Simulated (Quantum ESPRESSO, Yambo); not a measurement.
# Quasiparticle gap of CsI (Pm-3m) in Yambo, part 3 of 3

Wanted: ground state, empty states, screening and self-energy for CsI (Pm-3m).

Quantum ESPRESSO 7.5 and Yambo 5.3.0; PBE and many-body steps on it, plane waves. Known limits of the many-body steps: not at the basis limit; no spin-orbit coupling.

So far. Step 3 (Bands along the symmetry lines): The gap is 3.887 eV, as in the run before at this level. Step 4 (Empty states on the mesh, 4×4×4 mesh, 414 bands): On this mesh the gap is 3.887 eV.

**6. Screening and self-energy, 4×4×4 mesh, 179 bands, screening to 156.5 eV**

G0W0 replaces the xc potential by the self-energy, built once from these orbitals. Only a window of levels is corrected, while the sums run over the empty bands that the input names.

This step: G0W0 on PBE, plane waves, norm-conserving pseudopotentials.

Input file gw2.in:

```
HF_and_locXC
gw0
dyson
ppa
em1d
rim_cut
RandQpts= 1000000
RandGvec= 1 RL
EXXRLvcs= 76 Ry
VXCRLvcs= 304 Ry
Chimod= "HARTREE"
% BndsRnXp
 1 | 179 |
%
NGsBlkXp= 11.5 Ry
% LongDrXp
 1 | 1 | 1 |
%
% GbndRnge
 1 | 179 |
%
DysSolver= "n"
ExtendOut
PPAPntXp= 27.21138 eV
% QPkrange
 6 | 6 | 16 | 19 |
 1 | 1 | 16 | 19 |
%
```

On the command line:

```sh
$ OMP_NUM_THREADS=1 mpirun -n 4 yambo -F gw2.in -J gw2 -C gw2 > gw2.log
```

The log of the run:

```text
 Yambo, version 5.3.0

 [02] CORE Variables Setup
 =========================

  [... cell, symmetries and grids as in the set-up ...]

  [02.05] Energies & Occupations
  ==============================

  [X] === General ===
  [X] Electronic Temperature                        :  0.000000  0.000000 [eV K]
  [X] Bosonic    Temperature                        :  0.000000  0.000000 [eV K]
  [X] Finite Temperature mode                       : no
  [X] El. density                                   :  0.35700E+24 [cm-3]
  [X] Fermi Level                                   :  4.500338 [eV]

  [X] === Gaps and Widths ===
  [X] Conduction Band Min                           :  3.887360 [eV]
  [X] Valence Band Max                              :  0.000000 [eV]
  [X] Filled Bands                                  :  17
  [X] Empty Bands                                   :    18   414
  [X] Direct Gap                                    :  3.972814 [eV]
  [X] Direct Gap localized at k                     :  1
  [X] Indirect Gap                                  :  3.887360 [eV]
  [X] Indirect Gap between kpts                     :   6   1
  [X] Last valence band width                       :  1.295029 [eV]
  [X] 1st conduction band width                     :  3.311567 [eV]

 [03] Transferred momenta grid and indexing
 ==========================================

 IBZ Q-points                                      :  10
 BZ  Q-points                                      :   64

 K/Q-points units:
 rlu = crystal or reduced units; cc = cartesian coordinates; iku = interal k-units

 Q [ 1]         [rlu]:  0.000000  0.000000  0.000000
 Q [ 2]         [rlu]:  0.000000  0.000000  0.250000
 Q [ 3]         [rlu]:  0.000000  0.000000 -0.500000
 Q [ 4]         [rlu]:  0.000000  0.250000  0.250000
 Q [ 5]         [rlu]:  0.000000  0.250000 -0.500000
 Q [ 6]         [rlu]:  0.000000 -0.500000 -0.500000
 Q [ 7]         [rlu]:  0.250000  0.250000  0.250000
 Q [ 8]         [rlu]:  0.250000  0.250000 -0.500000
 Q [ 9]         [rlu]:  0.250000 -0.500000 -0.500000
 Q [10]         [rlu]: -0.500000 -0.500000 -0.500000

 [04] Coloumb potential Random Integration (RIM)
 ===============================================

  [04.01] RIM initialization
  ==========================

  * Diagonal components only detected *

  8 x (sBL volume)        :  0.048244 [a.u.]
  sBZ random points       :  1000000
  Points outside the sBZ  :   7992674
  RL volume               :  0.385954 [a.u.]
  Integrated volume       :  0.386308 [a.u.]

  [04.02] RIM integrals
  =====================

  Gamma point sphere radius             :  0.066034 [a.u.]
  Points outside the sphere             :   799758
  [Int_sBZ(q=0) 1/q^2]*(Vol_sBZ)^(-1/3) =:  7.677921
                                 should be <:  7.795600

  Summary of Coulomb integrals for non-metallic bands |Q|[au] RIM/Bare

  Q [1] 0.100000E-4 0.984904 * Q [2] 0.182020 1.050352
  Q [4] 0.257415 1.048056 * Q [7] 0.315267 1.034451
  Q [3] 0.364040 1.019613 * Q [5] 0.407009 1.017752
  Q [8] 0.445856 1.015471 * Q [6] 0.514830 1.012155
  Q [9] 0.546059 1.010963 * Q [10] 0.630535 1.008585

 [WARNING] [Xp] User bands 1-179 break level degeneracy

 [05] Dipoles
 ============

  [05.01] Setup: observables and procedures
  =========================================

  [WARNING] [x,Vnl] slows the Dipoles computation. To neglect it rename the ns.kb_pp file

 [06] Dynamic Dielectric Matrix (PPA)
 ====================================

 [WR./gw2//ndb.pp]---------------------------------------------------------------
  Brillouin Zone Q/K grids (IBZ/BZ)                :   10   64   10   64
  RL vectors                                       :   8829 [WF]
  Coulomb cutoff potential                         : none
  Electronic Temperature                           :  0.000000 [K]
  Bosonic    Temperature                           :  0.000000 [K]
  PPA    diel. fun.  energies                      : Perdew, Burke & Ernzerhof(X)+Perdew, Burke & Ernzerhof(C)
  wavefunctions                                    : Perdew, Burke & Ernzerhof(X)+Perdew, Burke & Ernzerhof(C)
  Global Gauge                                     : length
  X matrix size                                    :   485
  X band range                                     :    1  179
  X e/h energy range                               : -1.000000 -1.000000 [eV]
  X Time ordering                                  : R
  X Hxc Kernel                                     : HARTREE
  X Drude frequency                                :  0.000000  0.000000
  X poles                                          :  100.0000 [o/o]
  RL vectors in the sum                            :   8829
  [r,Vnl] included                                 : yes
  Field direction                                  :  0.577350E-5  0.577350E-5  0.577350E-5
  BZ energy Double Grid                            : no
  BZ energy DbGd points                            : 0
  BZ Q point size factor                           : -1.000000
  X Optical Averaged directions                    : none

 [07] Local Exchange-Correlation + Non-Local Fock
 ================================================

 [VXC] Plane waves :   57555
 [EXS] Plane waves :   7153

 QP @ state[ 1 ] K range:  1  1
 QP @ state[ 1 ] b range:  16  19
 QP @ state[ 2 ] K range:   6   6
 QP @ state[ 2 ] b range:  16  19

 [xc] Functional : Perdew, Burke & Ernzerhof(X)+Perdew, Burke & Ernzerhof(C)
 [xc] LIBXC used to calculate xc functional
  PP Number of Atomic Species                      :  2
  NLCC RL compoments                               :   57555
  PP Number of Atomic Species                      :  2
  NLCC RL compoments                               :   57555

 [xc] E_xc :  -25.08192 [Ha]
      E_xc :  -50.16385 [Ry]

  Local XC kind (lXC) : Perdew, Burke & Ernzerhof(X)+Perdew, Burke & Ernzerhof(C)
  Non-Local XC kind (nlXC) : Hartree-Fock

  Corrections @ K [1] :  [eV]
 <16|nlXC|16> = -16.09342 -0.89392E-17 <16|lXC|16> = -13.12568  0.47204E-16
 <17|nlXC|17> = -16.09342 -0.92366E-17 <17|lXC|17> = -13.12568 -0.18882E-15
 <18|nlXC|18> = -3.927436  0.95271E-18 <18|lXC|18> = -7.598691  0.18882E-15
 <19|nlXC|19> = -3.361523 -0.96525E-18 <19|lXC|19> = -7.045201  0.23602E-16

  Corrections @ K [6] :  [eV]
 <16|nlXC|16> = -15.58557 -0.83657E-17 <16|lXC|16> = -12.30861  0.12981E-15
 <17|nlXC|17> = -16.17147  0.15462E-16 <17|lXC|17> = -13.22670  0.37763E-15
 <18|nlXC|18> = -3.298994  0.35117E-18 <18|lXC|18> = -6.996225 -0.23602E-16
 <19|nlXC|19> = -4.113268 -0.44432E-18 <19|lXC|19> = -7.987630 -0.59005E-17

 [08] Dyson equation: Newton solver
 ==================================

  [08.01] G0W0 (W PPA)
  ====================

  [  GW  ] Bands range     :    1  179
  [GW/PPA] G damping       :  0.100000 [eV]

  QP @ state[ 1 ] K range:  1  1
  QP @ state[ 1 ] b range:  16  19
  QP @ state[ 2 ] K range:   6   6
  QP @ state[ 2 ] b range:  16  19

   Sc/G bands                                       :    1  179
   Sc/G damping                                     :  0.100000 ev
   Sc bands terminator                              : no
   Sx RL components                                 :   7153

   QP @ state[ 1 ] K range                          :  1  1
   QP @ state[ 1 ] b range                          :  16  19
   QP @ state[ 2 ] K range                          :   6   6
   QP @ state[ 2 ] b range                          :  16  19
   GF energies kind                                 : Perdew, Burke & Ernzerhof(X)+Perdew, Burke & Ernzerhof(C)
   GF WF`s kind                                     : Perdew, Burke & Ernzerhof(X)+Perdew, Burke & Ernzerhof(C)
   Xs energies kind                                 : Perdew, Burke & Ernzerhof(X)+Perdew, Burke & Ernzerhof(C)
   Xs WF`s kind                                     : Perdew, Burke & Ernzerhof(X)+Perdew, Burke & Ernzerhof(C)

 [11] Game Over & Game summary
```

Hardware: 4 MPI ranks of Arm Neoverse V1, shared host.

This step gave:

| Property | Result |
| --- | --- |
| G0W0 gap on the points computed | 5.676 eV |
| starting gap on the mesh | 3.887 eV |
| k of the valence top | 0, -0.5, -0.5 |
| k of the conduction bottom | 0, 0, 0 |
| least direct G0W0 gap on the computed points | 5.776 eV |
| Z at the valence top | 0.8177 |
| Z at the conduction bottom | 0.8558 |

The gap on the mesh goes from 3.89 eV to 5.68 eV, a correction of +1.79 eV.

Limits: finite bands, cutoff and mesh; no spin-orbit coupling. v1 is the top filled band, c1 the lowest empty one. The levels before and after the correction (eV, zero at the valence-band top of each column):

```tsv
	conduction bottom	valence top
Kohn-Sham	3.89	0.00
G0W0	5.68	0.00
```

```tsv
	level	energy (eV)
Kohn-Sham	Γ v2-v1	-0.085
Kohn-Sham	Γ c1	3.887
Kohn-Sham	Γ c2	4.208
Kohn-Sham	(0 -0.5 -0.5) v2	-0.852
Kohn-Sham	(0 -0.5 -0.5) v1	0.000
Kohn-Sham	(0 -0.5 -0.5) c1	4.270
Kohn-Sham	(0 -0.5 -0.5) c2	4.944
G0W0	Γ v2-v1	-0.100
G0W0	Γ c1	5.676
G0W0	Γ c2	6.064
G0W0	(0 -0.5 -0.5) v2	-0.999
G0W0	(0 -0.5 -0.5) v1	0.000
G0W0	(0 -0.5 -0.5) c1	6.102
G0W0	(0 -0.5 -0.5) c2	6.904
```

**7. Where the time went**

Times are wall times on the hardware named with each run, good to a factor of about two.

```tsv
step	time	memory (GiB)
ground state	7.7 s	0.33
bands along the symmetry lines	10 s	0.3
empty states on the mesh	2.6 min	1.3
```

**8. Outcome**

* PBE gap: 3.89 eV, indirect
* G0W0 gap on the mesh: 5.68 eV
* GW settings: 4×4×4 mesh, 179 bands, screening to 156.5 eV, Godby-Needs plasmon pole
* known limits: not at the basis limit; no spin-orbit coupling

G0W0 moves the gap on the mesh from 3.89 eV to 5.68 eV (+1.79 eV), with Z of 0.82 and 0.86 at the edges. Only 2 of the mesh's irreducible points were corrected, so a valley elsewhere could overtake. The dearest step here is «screening and self-energy». Bands and cutoff are finite, so the gap is not at the basis limit. The miss can reach some tenths of an eV and take either sign; the mesh is an error of its own. In the G0W0 run levels were corrected at 2 k points alone, so a gap called «on the mesh» is the least over those, and an edge elsewhere would be missed. The many-body steps are scalar-relativistic: spin-orbit coupling is not in them.

[Paths, hosts, dates, memory and timing lines, banners, echoed tables and standing remarks are left out of the program output.]

[Logs are printed without paths, hosts, clocks, repeated set-up lines and the standing remarks that a program may print on its own settings, such as how far it seeks lower states.]

[Runs of the session that timed out or met a known fault of the program may be left out.]

[Hosts, paths, dates, database ids (printed as entryN), source tags and the programs' standing remarks are cut or masked in the printed files.]
